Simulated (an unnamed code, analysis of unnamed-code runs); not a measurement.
## Migration in Ge3N4 (P6_3/m): Li_i hop between interstitial places, charge 0

How high is the barrier when Li changes place in Ge3N4 (P6_3/m)? The case: Li_i hop between interstitial places, charge 0, in a cell of 56 host atoms with 1 Li put in.

Method: plane-wave PAW DFT, PBEsol; nudged elastic band between two relaxed defect structures; PAW set soft_1, in the unnamed code.

### Step 1. Set-up

The cell holds 57 atoms: 24 Ge, 32 N and 1 Li. Cell: a = 8.057 Å, b = 8.057 Å, c = 12.339 Å, α = 90.0°, β = 90.0°, γ = 120.0°. It derives from Ge3N4 (space group P6_3/m). Nearest the centre at fractional (0.997, 0.033, 0.456): Li57 at 0.61 Å, N23 at 2.45 Å, N28 at 2.45 Å, Ge15 at 2.60 Å, N39 at 2.63 Å, N26 at 2.85 Å, N25 at 2.89 Å, Ge19 at 2.92 Å.

As a file:

```xyz
57
Lattice="8.0573 0.0000 0.0000 -4.0286 6.9778 0.0000 0.0000 0.0000 12.3386" Properties=species:S:1:pos:R:3 pbc="T T T"
Ge    5.7366    1.6549    2.3135
Ge    1.4352    5.7955    0.7712
Ge    0.2728    2.8372    0.7712
Ge    3.7558    4.1406    2.3135
Ge    2.5935    1.1823    2.3135
Ge   -1.7080    5.3229    0.7712
N     4.0286    2.3259    2.3135
N     0.0000    4.6519    0.7712
N     1.4706    6.7978    2.3135
N     2.9055    4.6725    0.7712
N     6.6223    2.1253    0.7712
N    -2.5937    4.8525    2.3135
N     2.5580    0.1800    0.7712
N     1.1231    2.3053    2.3135
Ge    5.7366    1.6549    5.3981
Ge    1.4352    5.7955    3.8558
Ge    0.2728    2.8372    3.8558
Ge    3.7558    4.1406    5.3981
Ge    2.5935    1.1823    5.3981
Ge   -1.7080    5.3229    3.8558
N     4.0286    2.3259    5.3981
N     0.0000    4.6519    3.8558
N     1.4706    6.7978    5.3981
N     2.9055    4.6725    3.8558
N     6.6223    2.1253    3.8558
N    -2.5937    4.8525    5.3981
N     2.5580    0.1800    3.8558
N     1.1231    2.3053    5.3981
Ge    5.7366    1.6549    8.4828
Ge    1.4352    5.7955    6.9405
Ge    0.2728    2.8372    6.9405
Ge    3.7558    4.1406    8.4828
Ge    2.5935    1.1823    8.4828
Ge   -1.7080    5.3229    6.9405
N     4.0286    2.3259    8.4828
N     0.0000    4.6519    6.9405
N     1.4706    6.7978    8.4828
N     2.9055    4.6725    6.9405
N     6.6223    2.1253    6.9405
N    -2.5937    4.8525    8.4828
N     2.5580    0.1800    6.9405
N     1.1231    2.3053    8.4828
Ge    5.7366    1.6549   11.5674
Ge    1.4352    5.7955   10.0251
Ge    0.2728    2.8372   10.0251
Ge    3.7558    4.1406   11.5674
Ge    2.5935    1.1823   11.5674
Ge   -1.7080    5.3229   10.0251
N     4.0286    2.3259   11.5674
N     0.0000    4.6519   10.0251
N     1.4706    6.7978   11.5674
N     2.9055    4.6725   10.0251
N     6.6223    2.1253   10.0251
N    -2.5937    4.8525   11.5674
N     2.5580    0.1800   10.0251
N     1.1231    2.3053   11.5674
Li    4.0286    6.9778    6.1693
```

The cell's shortest repeat is 8.1 Å.

### Step 2. Relaxation of the start point, charge 0

The ends come first: from an unrelaxed start the top is counted from too high an energy, and the barrier comes out too low. Small random displacements break the symmetry of the ideal sites, so that the defect can distort if it gains by it. The cell holds an odd number of electrons, so the run is spin-polarised with the moment held at 1 μB.

The input, q0_M1.start/input.yaml:

```yaml
crystal:
  lattice:
    - [8.05725114, -3.0e-08, 0.0]
    - [-4.02862554, 6.97778418, 0.0]
    - [0.0, 0.0, 12.33860571]
  atoms:
    - { symbol: Ge, position: [0.83056246, 0.23716216, 0.1875] }
    - { symbol: Ge, position: [0.5934003, 0.83056246, 0.0625] }
    - { symbol: Ge, position: [0.23716216, 0.4065997, 0.0625] }
    - { symbol: Ge, position: [0.76283784, 0.5934003, 0.1875] }
    - { symbol: Ge, position: [0.4065997, 0.16943754, 0.1875] }
    - { symbol: Ge, position: [0.16943754, 0.76283784, 0.0625] }
    - { symbol: "N", position: [0.66666667, 0.33333333, 0.1875] }
    - { symbol: "N", position: [0.33333333, 0.66666667, 0.0625] }
    - { symbol: "N", position: [0.66961934, 0.97420195, 0.1875] }
    - { symbol: "N", position: [0.69541739, 0.66961934, 0.0625] }
    - { symbol: "N", position: [0.97420195, 0.30458261, 0.0625] }
    - { symbol: "N", position: [0.02579805, 0.69541739, 0.1875] }
    - { symbol: "N", position: [0.33038066, 0.02579805, 0.0625] }
    - { symbol: "N", position: [0.30458261, 0.33038066, 0.1875] }
    - { symbol: Ge, position: [0.83056246, 0.23716216, 0.4375] }
    - { symbol: Ge, position: [0.5934003, 0.83056246, 0.3125] }
    - { symbol: Ge, position: [0.23716216, 0.4065997, 0.3125] }
    - { symbol: Ge, position: [0.76283784, 0.5934003, 0.4375] }
    - { symbol: Ge, position: [0.4065997, 0.16943754, 0.4375] }
    - { symbol: Ge, position: [0.16943754, 0.76283784, 0.3125] }
    - { symbol: "N", position: [0.66666667, 0.33333333, 0.4375] }
    - { symbol: "N", position: [0.33333333, 0.66666667, 0.3125] }
    - { symbol: "N", position: [0.66961934, 0.97420195, 0.4375] }
    - { symbol: "N", position: [0.69541739, 0.66961934, 0.3125] }
    - { symbol: "N", position: [0.97420195, 0.30458261, 0.3125] }
    - { symbol: "N", position: [0.02579805, 0.69541739, 0.4375] }
    - { symbol: "N", position: [0.33038066, 0.02579805, 0.3125] }
    - { symbol: "N", position: [0.30458261, 0.33038066, 0.4375] }
    - { symbol: Ge, position: [0.83056246, 0.23716216, 0.6875] }
    - { symbol: Ge, position: [0.5934003, 0.83056246, 0.5625] }
    - { symbol: Ge, position: [0.23716216, 0.4065997, 0.5625] }
    - { symbol: Ge, position: [0.76283784, 0.5934003, 0.6875] }
    - { symbol: Ge, position: [0.4065997, 0.16943754, 0.6875] }
    - { symbol: Ge, position: [0.16943754, 0.76283784, 0.5625] }
    - { symbol: "N", position: [0.66666667, 0.33333333, 0.6875] }
    - { symbol: "N", position: [0.33333333, 0.66666667, 0.5625] }
    - { symbol: "N", position: [0.66961934, 0.97420195, 0.6875] }
    - { symbol: "N", position: [0.69541739, 0.66961934, 0.5625] }
    - { symbol: "N", position: [0.97420195, 0.30458261, 0.5625] }
    - { symbol: "N", position: [0.02579805, 0.69541739, 0.6875] }
    - { symbol: "N", position: [0.33038066, 0.02579805, 0.5625] }
    - { symbol: "N", position: [0.30458261, 0.33038066, 0.6875] }
    - { symbol: Ge, position: [0.83056246, 0.23716216, 0.9375] }
    - { symbol: Ge, position: [0.5934003, 0.83056246, 0.8125] }
    - { symbol: Ge, position: [0.23716216, 0.4065997, 0.8125] }
    - { symbol: Ge, position: [0.76283784, 0.5934003, 0.9375] }
    - { symbol: Ge, position: [0.4065997, 0.16943754, 0.9375] }
    - { symbol: Ge, position: [0.16943754, 0.76283784, 0.8125] }
    - { symbol: "N", position: [0.66666667, 0.33333333, 0.9375] }
    - { symbol: "N", position: [0.33333333, 0.66666667, 0.8125] }
    - { symbol: "N", position: [0.66961934, 0.97420195, 0.9375] }
    - { symbol: "N", position: [0.69541739, 0.66961934, 0.8125] }
    - { symbol: "N", position: [0.97420195, 0.30458261, 0.8125] }
    - { symbol: "N", position: [0.02579805, 0.69541739, 0.9375] }
    - { symbol: "N", position: [0.33038066, 0.02579805, 0.8125] }
    - { symbol: "N", position: [0.30458261, 0.33038066, 0.9375] }
    - { symbol: Li, position: [1.0, 1.0, 0.5] }
basis:
  ecutwfc: 420
  xc_grid: 2
hamiltonian:
  xc: pbesol
  pseudopotentials: { kind: paw, paw: { folder: soft_1 }, xc_functional: pbe }
kpoints:
  mp_grid: { grid: [1, 1, 1], shift: [0.25, 0.25, 0.25] }
magnetization:
  spin_polarized: true
  initial_magnetization: 1
  spin_locking: { lock_magnetization: hard }
scf:
  occupations: { method: fixed }
  max_iter: 120
output:
  forces: true
relax:
  f_tol: 0.02
  max_steps: 70
  random_displacement: { amplitude: 0.03, seed: 5744 }
```

On the command line:

```bash
$ dft run input.yaml --threads 4 --pin off --max-ram 8478MiB --backend cpu --events-out ev --progress --plain --runs-dir out
```

Numbers of over 12 decimals in the logs are rounded to 6 here.

Log:

```text
[... repeated set-up lines and file paths are left out, and long positions are rounded to six places ...]
The last accepted step is kept in <dir> (removed where the run ends without a failure and the disk answers)
Engine: dft, x86_64-unknown-linux-gnu
Pseudopotentials: kind: paw
Pseudopotential: Ge, paw, valence charge 14, recommended cutoff 420 eV (normal), soft_1/Ge.paw
Pseudopotential: N, paw, valence charge 5, recommended cutoff 420 eV (normal), soft_1/N.paw
Pseudopotential: Li, paw, valence charge 3, recommended cutoff 420 eV (normal), soft_1/Li.paw
Functional definition: PBEsol
  exchange = pbesol_x
  correlation = pbesol_c
Crystal: 57 atoms, lattice volume = 693.698 Å³
Basis set: ecut = 420 eV, 13655 PW (Γ), exchange–correlation on 108×108×180 points (8 copies of the dense FFT grid, shifted against one another)
Bands: 307, of which v1, the nominal top of the filled ones, is band 250 counted from 1 (249 counted from 0)
Symmetry: 1 space group operations
k-points: 1
Non-local potential: Ge, projectors of the file, l = 0: 2, l = 1: 2, l = 2: 3, l = 3: 1
Non-local potential: N, projectors of the file, l = 0: 2, l = 1: 2, l = 2: 1
Non-local potential: Li, projectors of the file, l = 0: 3, l = 1: 2, l = 2: 1
PAW form: soft (Blöchl's): semilocal exchange-correlation on the pseudo side does not see the compensation charge
PAW frozen core: Ge, regenerated for the run's functional, and the local potential with it (the file was generated under x = pbe(κ = 0.804, μ = 0.219515), c = pbe(β = 0.066725))
PAW frozen core: N, regenerated for the run's functional, and the local potential with it (the file was generated under x = pbe(κ = 0.804, μ = 0.219515), c = pbe(β = 0.066725))
PAW one-centre angular grid: Ge, 590 points (default); XC on 64 Gauss nodes
PAW one-centre angular grid: N, 110 points (default); XC on 64 Gauss nodes
PAW one-centre angular grid: Li, 110 points (default); XC on 64 Gauss nodes
Initial density: superposition of atomic densities (chi_scale 0.1, normalization cell, long waves kept (reshape's long-wave potential 0.24 eV rms))
Starting moments: Σ|m| = 1 μB on 57 of 57 sites
Initial wavefunctions: pseudopotential atomic-orbital guess
Functional: x = pbesol(κ = 0.804, μ = 0.123457), c = pbesol(β = 0.046)
SCF iter   1: F=—  HF=-114430.122654 eV  |F-HF|=—  |Δ(HF+E_count)|=         —  Δρ=5.82e-2 (↑5.70e-2 ↓5.82e-2)  dr2=8.62e1  dr2_m=2.85e-2  M=1.000 μB ∫|m|=1.051 μB  β_m=0.30  ethr=3.10e-3  ⟨swp⟩=5.0  Hψ=1880  notcnv=0  defer=98
preconditioner: auto → Resta (q_TF=auto, 2.583 Å⁻¹)  ε∞=3.1  [insulator: Δε(μ)=0.470 eV  Ē_g=21.536 eV  n_scr=196 (ndim 8)  ℏωp=31.4 eV  f_vac=0.039  ε∞_Penn≈3.1]
spin=Collinear: Resta preconditioning applied to the charge; magnetization (m = ρ↑ − ρ↓) channel mixes plain (no charge-response kernel on spin).
SCF iter   2: F=—  HF=-114411.063320 eV  |F-HF|=—  |Δ(HF+E_count)|=    1.91e1  Δρ=3.17e-2 (↑3.05e-2 ↓3.17e-2)  dr2=2.21e1  dr2_m=1.42e-2  M=1.000 μB ∫|m|=1.052 μB  β_m=0.44  ethr=3.10e-3  ⟨swp⟩=2.0  Hψ=918  notcnv=0  defer=102
SCF iter   3: F=—  HF=-114405.673211 eV  |F-HF|=—  |Δ(HF+E_count)|=    5.39e0  Δρ=1.18e-2 (↑1.12e-2 ↓1.18e-2)  dr2=1.96e0  dr2_m=2.39e-3  M=1.000 μB ∫|m|=1.065 μB  β_m=0.68  ethr=3.10e-3  ⟨swp⟩=3.0  Hψ=782  notcnv=0  defer=108
SCF iter   4: F=—  HF=-114405.341775 eV  |F-HF|=—  |Δ(HF+E_count)|=   3.31e-1  Δρ=1.44e-3 (↑1.25e-3 ↓1.44e-3)  dr2=5.51e-2  dr2_m=4.00e-4  M=1.000 μB ∫|m|=1.075 μB  β_m=0.66  ethr=3.92e-4  ⟨swp⟩=2.0  Hψ=672  notcnv=0  defer=111
SCF iter   5: F=—  HF=-114405.350221 eV  |F-HF|=—  |Δ(HF+E_count)|=   8.45e-3  Δρ=7.69e-4 (↑7.19e-4 ↓7.69e-4)  dr2=1.32e-2  dr2_m=1.17e-4  M=1.000 μB ∫|m|=1.078 μB  β_m=0.83  ethr=1.10e-5  ⟨swp⟩=3.0  Hψ=1017  notcnv=0  defer=111
SCF iter   6: F=—  HF=-114405.361078 eV  |F-HF|=—  |Δ(HF+E_count)|=   1.09e-2  Δρ=4.43e-4 (↑4.43e-4 ↓3.87e-4)  dr2=6.96e-3  dr2_m=2.19e-5  M=1.000 μB ∫|m|=1.080 μB  β_m=0.73  ethr=2.64e-6  ⟨swp⟩=3.5  Hψ=1078  notcnv=0  defer=111
SCF iter   7: F=—  HF=-114405.361339 eV  |F-HF|=—  |Δ(HF+E_count)|=   2.60e-4  Δρ=1.15e-4 (↑1.15e-4 ↓1.03e-4)  dr2=5.10e-4  dr2_m=2.29e-6  M=1.000 μB ∫|m|=1.080 μB  β_m=0.69  ethr=1.40e-6  ⟨swp⟩=2.0  Hψ=839  notcnv=0  defer=111
SCF iter   8: F=—  HF=-114405.361563 eV  |F-HF|=—  |Δ(HF+E_count)|=   2.24e-4  Δρ=4.22e-5 (↑4.22e-5 ↓4.22e-5)  dr2=8.69e-5  dr2_m=3.18e-7  M=1.000 μB ∫|m|=1.080 μB  β_m=0.85  ethr=1.02e-7  ⟨swp⟩=2.0  Hψ=1009  notcnv=0  defer=111
SCF iter   9: F=—  HF=-114405.361770 eV  |F-HF|=—  |Δ(HF+E_count)|=   2.07e-4  Δρ=3.34e-5 (↑3.34e-5 ↓2.71e-5)  dr2=3.76e-5  dr2_m=3.40e-7  M=1.000 μB ∫|m|=1.080 μB  β_m=0.77  ethr=1.74e-8  ⟨swp⟩=3.0  Hψ=792  notcnv=0  defer=111
SCF iter  10: F=—  HF=-114405.361794 eV  |F-HF|=—  |Δ(HF+E_count)|=   2.37e-5  Δρ=1.36e-5 (↑1.36e-5 ↓1.05e-5)  dr2=6.15e-6  dr2_m=6.87e-8  M=1.000 μB ∫|m|=1.080 μB  β_m=0.72  ethr=2.00e-9  ⟨swp⟩=2.0  Hψ=1886  notcnv=0
SCF iter  11: F=-114405.361798 eV  HF=-114405.361797 eV  |F-HF|=6.31e-7  |Δ(HF+E_count)|=   3.44e-6  Δρ=3.48e-6 (↑3.35e-6 ↓3.48e-6)  dr2=4.12e-7  dr2_m=2.56e-9  M=1.000 μB ∫|m|=1.080 μB  ethr=1.23e-9  ⟨swp⟩=3.0  Hψ=1314  notcnv=0
SCF 1 converged in 11 iterations: F = -114405.361798 eV  dr2 = 4.12e-7
  greatest PAW one-centre occupation: 0.999 electrons in one spin orbital (limit 2), on the Li atom at site 56 (counted from 0), in its partial waves of l = 0
relax step   1: F+E_penalty+E_count = -114405.36179799 eV  Δ(F+E_penalty+E_count) = +0.000e0 eV  max|allowed force component| = 1.671e0 eV/Å  Δτ_max = 0.0000 Å  (11 SCF iters, dr2 threshold 1.00e-5 eV, accepted)
[... the SCF cycles and remarks between the steps are left out from here to the last step ...]
relax step   2: F+E_penalty+E_count = -114406.12266781 eV  Δ(F+E_penalty+E_count) = -7.609e-1 eV  max|allowed force component| = 7.844e-1 eV/Å  Δτ_max = 0.0939 Å  (6 SCF iters, dr2 threshold 1.00e-4 eV, accepted)
relax step   3: F+E_penalty+E_count = -114406.35330761 eV  Δ(F+E_penalty+E_count) = -2.306e-1 eV  max|allowed force component| = 1.539e-1 eV/Å  Δτ_max = 0.1025 Å  (6 SCF iters, dr2 threshold 3.85e-5 eV, accepted)
relax step   4: F+E_penalty+E_count = -114406.36676498 eV  Δ(F+E_penalty+E_count) = -1.346e-2 eV  max|allowed force component| = 7.236e-2 eV/Å  Δτ_max = 0.0299 Å  (6 SCF iters, dr2 threshold 1.48e-6 eV, accepted)
relax step   5: F+E_penalty+E_count = -114406.37283766 eV  Δ(F+E_penalty+E_count) = -6.073e-3 eV  max|allowed force component| = 3.339e-2 eV/Å  Δτ_max = 0.0371 Å  (8 SCF iters, accepted)
relax step   6: F+E_penalty+E_count = -114406.37337403 eV  Δ(F+E_penalty+E_count) = -5.364e-4 eV  max|allowed force component| = 2.163e-2 eV/Å  Δτ_max = 0.0123 Å  (6 SCF iters, accepted)
SCF iter   1: F=—  HF=-114406.373434 eV  |F-HF|=—  |Δ(HF+E_count)|=         —  Δρ=1.91e-4 (↑1.91e-4 ↓1.89e-4)  dr2=6.55e-4  dr2_m=9.34e-6  M=1.000 μB ∫|m|=1.080 μB  β_m=0.30  ethr=1.23e-6  ⟨swp⟩=3.0  Hψ=957  notcnv=0  defer=111
SCF iter   2: F=—  HF=-114406.373366 eV  |F-HF|=—  |Δ(HF+E_count)|=   6.77e-5  Δρ=1.35e-4 (↑1.35e-4 ↓1.33e-4)  dr2=3.25e-4  dr2_m=4.38e-6  M=1.000 μB ∫|m|=1.080 μB  β_m=0.64  ethr=1.31e-7  ⟨swp⟩=1.0  Hψ=668  notcnv=0  defer=98
SCF iter   3: F=—  HF=-114406.373312 eV  |F-HF|=—  |Δ(HF+E_count)|=   5.41e-5  Δρ=2.95e-5 (↑2.95e-5 ↓2.83e-5)  dr2=2.50e-5  dr2_m=1.10e-7  M=1.000 μB ∫|m|=1.080 μB  β_m=0.59  ethr=6.52e-8  ⟨swp⟩=2.0  Hψ=1014  notcnv=0  defer=97
SCF iter   4: F=—  HF=-114406.373658 eV  |F-HF|=—  |Δ(HF+E_count)|=   3.46e-4  Δρ=9.91e-6 (↑9.91e-6 ↓9.26e-6)  dr2=2.20e-6  dr2_m=2.03e-8  M=1.000 μB ∫|m|=1.080 μB  β_m=0.77  ethr=5.01e-9  ⟨swp⟩=2.0  Hψ=892  notcnv=0  defer=97
SCF iter   5: F=—  HF=-114406.373658 eV  |F-HF|=—  |Δ(HF+E_count)|=   1.53e-7  Δρ=3.11e-6 (↑3.11e-6 ↓3.03e-6)  dr2=3.34e-7  dr2_m=7.52e-10  M=1.000 μB ∫|m|=1.080 μB  β_m=0.73  ethr=4.42e-10  ⟨swp⟩=2.0  Hψ=1016  notcnv=0  defer=97
SCF iter   6: F=-114406.373658 eV  HF=-114406.373658 eV  |F-HF|=1.05e-8  |Δ(HF+E_count)|=   1.89e-8  Δρ=1.43e-6 (↑1.43e-6 ↓1.33e-6)  dr2=5.11e-8  dr2_m=1.67e-10  M=1.000 μB ∫|m|=1.080 μB  ethr=2.00e-11  ⟨swp⟩=4.0  Hψ=1797  notcnv=0
SCF 7 converged in 6 iterations: F = -114406.373658 eV  dr2 = 5.11e-8
relax step   7: F+E_penalty+E_count = -114406.37365840 eV  Δ(F+E_penalty+E_count) = -2.844e-4 eV  max|allowed force component| = 1.037e-2 eV/Å  Δτ_max = 0.0126 Å  (6 SCF iters, accepted)
SCF converged after 6 iterations
Stability checked in part: among states of this total moment the steps that led to this state did not find it unstable. No probe was made; neither looks for a lower state of another moment (fixed_total_moment; see scf.lower_state_search)
Magnetization: 1.0000 μB (250.0000 up, 249.0000 down)
Absolute magnetization: 1.0358 μB (∫|ρ↑−ρ↓|, with the PAW one-centre terms)
Spin contamination: 0.0003 ħ² per cell (⟨S²⟩ above its minimum at these occupations)
Per-site moments (μB) at R_I (Å): [(0.00293878, 0.755183), (0.00100612, 0.757185), (0.00532402, 0.756452), [... 54 left out ...]
Free energy (F): -114406.373658 eV
Harris-Foulkes:  -114406.373658 eV  (|F-HF|=1.05e-8)
Internal energy: -114406.373658 eV  (E = F + TS)
E sigma→0 (E₀):  -114406.373658 eV
Fermi energy:    12.136757 (↑ 12.136757, ↓ 8.706142) eV
--- Per-component energies (eV) ---
  E_band       = -3280.082982
  E_kinetic    = 6388.823332
  E_local      = -60779.953510  (includes V_loc(G=0)·N_el)
  E_nonlocal   = 6515.373923
  E_hartree    = 28236.970076
  E_xc         = -3575.875237
  E_vxc        = -3949.740814  (∫ρ·V_xc dr)
  E_paw        = -51460.484430  (= ΣΔE_a)
  E_vpaw       = -7928.556305  (= ΣTr[D̂ρ^β])
  E_aug_tail   = 0.028374  (compensation charges beyond the density's cutoff)
  E_ewald      = -39754.185855
  E_core_change = 22.929669  (= ΣΔE_core)
  E_smearing   = -0.000000  (= −TS)
  E_closure    = 0.000000  (closes the sum)
  Σ components = -114406.373658   (vs F -114406.373658, Δ=0.00e0)
--- Forces (eV/Å), atoms counted from 1 ---
  atom   1  Ge     0.00231034     0.00186543    -0.00301820
  atom   2  Ge    -0.00037064     0.00005285    -0.00078277
  [... 12 atoms left out ...]
  atom  15  Ge     0.00570000    -0.00313224     0.00717948
  [... 3 atoms left out ...]
  atom  19  Ge     0.00956695    -0.00557577     0.00466216
  [... 3 atoms left out ...]
  atom  23  N     -0.00375834    -0.00062172     0.00313188
  [... 1 atom left out ...]
  atom  25  N     -0.00100670    -0.00033199    -0.00016581
  atom  26  N     -0.00091467    -0.00048523    -0.00186910
  [... 1 atom left out ...]
  atom  28  N     -0.00453306    -0.00506699    -0.00294417
  [... 2 atoms left out ...]
  atom  31  Ge    -0.00163825     0.00422853     0.00262130
  [... 6 atoms left out ...]
  atom  38  N     -0.00487045    -0.00659545     0.00036580
  atom  39  N     -0.00538588    -0.00226231    -0.00063025
  [... 17 atoms left out ...]
  atom  57  Li     0.00417856     0.00068478    -0.00038559
  max |Σ_I F_I| component: 3.35e-5 eV/Å
--- Relaxed structure (7 steps of the walk, 7 accepted, 0 SCFs on fresh bases) ---
  F+E_penalty+E_count = -114406.37365840 eV   max|allowed force component| = 1.037e-2 eV/Å
  atoms:
    - { symbol: Ge, position: [0.830936, 0.239876, 0.186186] }
    - { symbol: Ge, position: [0.592424, 0.831230, 0.062259] }
    [... 12 atoms left out ...]
    - { symbol: Ge, position: [0.832417, 0.243333, 0.436081] }
    [... 3 atoms left out ...]
    - { symbol: Ge, position: [0.408644, 0.166906, 0.436157] }
    [... 3 atoms left out ...]
    - { symbol: N, position: [0.683082, 0.975964, 0.437452] }
    [... 1 atom left out ...]
    - { symbol: N, position: [0.974977, 0.313050, 0.311046] }
    - { symbol: N, position: [0.024341, 0.709495, 0.437617] }
    [... 1 atom left out ...]
    - { symbol: N, position: [0.273780, 0.297810, 0.436137] }
    [... 2 atoms left out ...]
    - { symbol: Ge, position: [0.241598, 0.405102, 0.562713] }
    [... 6 atoms left out ...]
    - { symbol: N, position: [0.727156, 0.703161, 0.563689] }
    - { symbol: N, position: [0.975479, 0.289425, 0.562076] }
    [... 17 atoms left out ...]
    - { symbol: Li, position: [0.997489, 1.000014, 0.500077] }
```

The job ended after 2.3 min (4 threads of Intel Xeon Platinum 8259CL at 2.50GHz (Skylake/Cascade Lake), shared host; peak memory 2.2 GiB).

Step by step:

| step | energy less that of the first step (eV) | largest force component (eV/Å) |
| --- | --- | --- |
| 1 | 0.0000 | 1.6710 |
| 2 | -0.7609 | 0.7844 |
| 3 | -0.9915 | 0.1539 |
| 4 | -1.0050 | 0.0724 |
| 5 | -1.0110 | 0.0334 |
| 6 | -1.0116 | 0.0216 |
| 7 | -1.0119 | 0.0104 |

The atoms that moved most (Å, from the sites as typed, ahead of the random displacement):

```
atom      dx      dy      dz  length
 N38   0.120   0.234   0.016   0.264
 N28  -0.117  -0.227  -0.015   0.256
 N39   0.071  -0.105  -0.004   0.127
 N26  -0.069   0.099   0.003   0.120
 N23   0.101   0.013   0.001   0.102
 N41  -0.093  -0.013   0.000   0.094
 N37  -0.080   0.020   0.010   0.083
 N27   0.078  -0.020  -0.009   0.081
```

Neighbours of Li57 at the end:

```
atom  distance (Å)
 N38         2.423
 N28         2.448
 N39         2.543
 N23         2.561
 N26         2.574
 N41         2.607
Ge18         2.948
Ge31         2.949
Ge30         2.958
Ge15         2.974
Ge19         2.992
Ge34         3.002
```

Read from the output:

```
free energy                                                                                       : -114406.3737 eV
total moment                                                                                      : 1 μB
integral of the absolute spin density                                                             : 1.036 μB
spin contamination                                                                                : 2.58e-4
r.m.s. move of the farther half of the atoms                                                      : 0.02690 Å
largest move from the ideal geometry of this structure, a common shift of the far atoms taken out : 0.2636 Å
```

The relaxation gained 1.012 eV and ended with a largest force component of 0.010 eV/Å.

(Part 1 of 7 ends here.)

[Logs are printed without paths, hosts, clocks, repeated set-up lines and the standing remarks that a program may print on its own settings, such as how far it seeks lower states.]

[Hosts, paths, dates, database ids (printed as entryN), source tags and the programs' standing remarks are cut or masked in the printed files.]
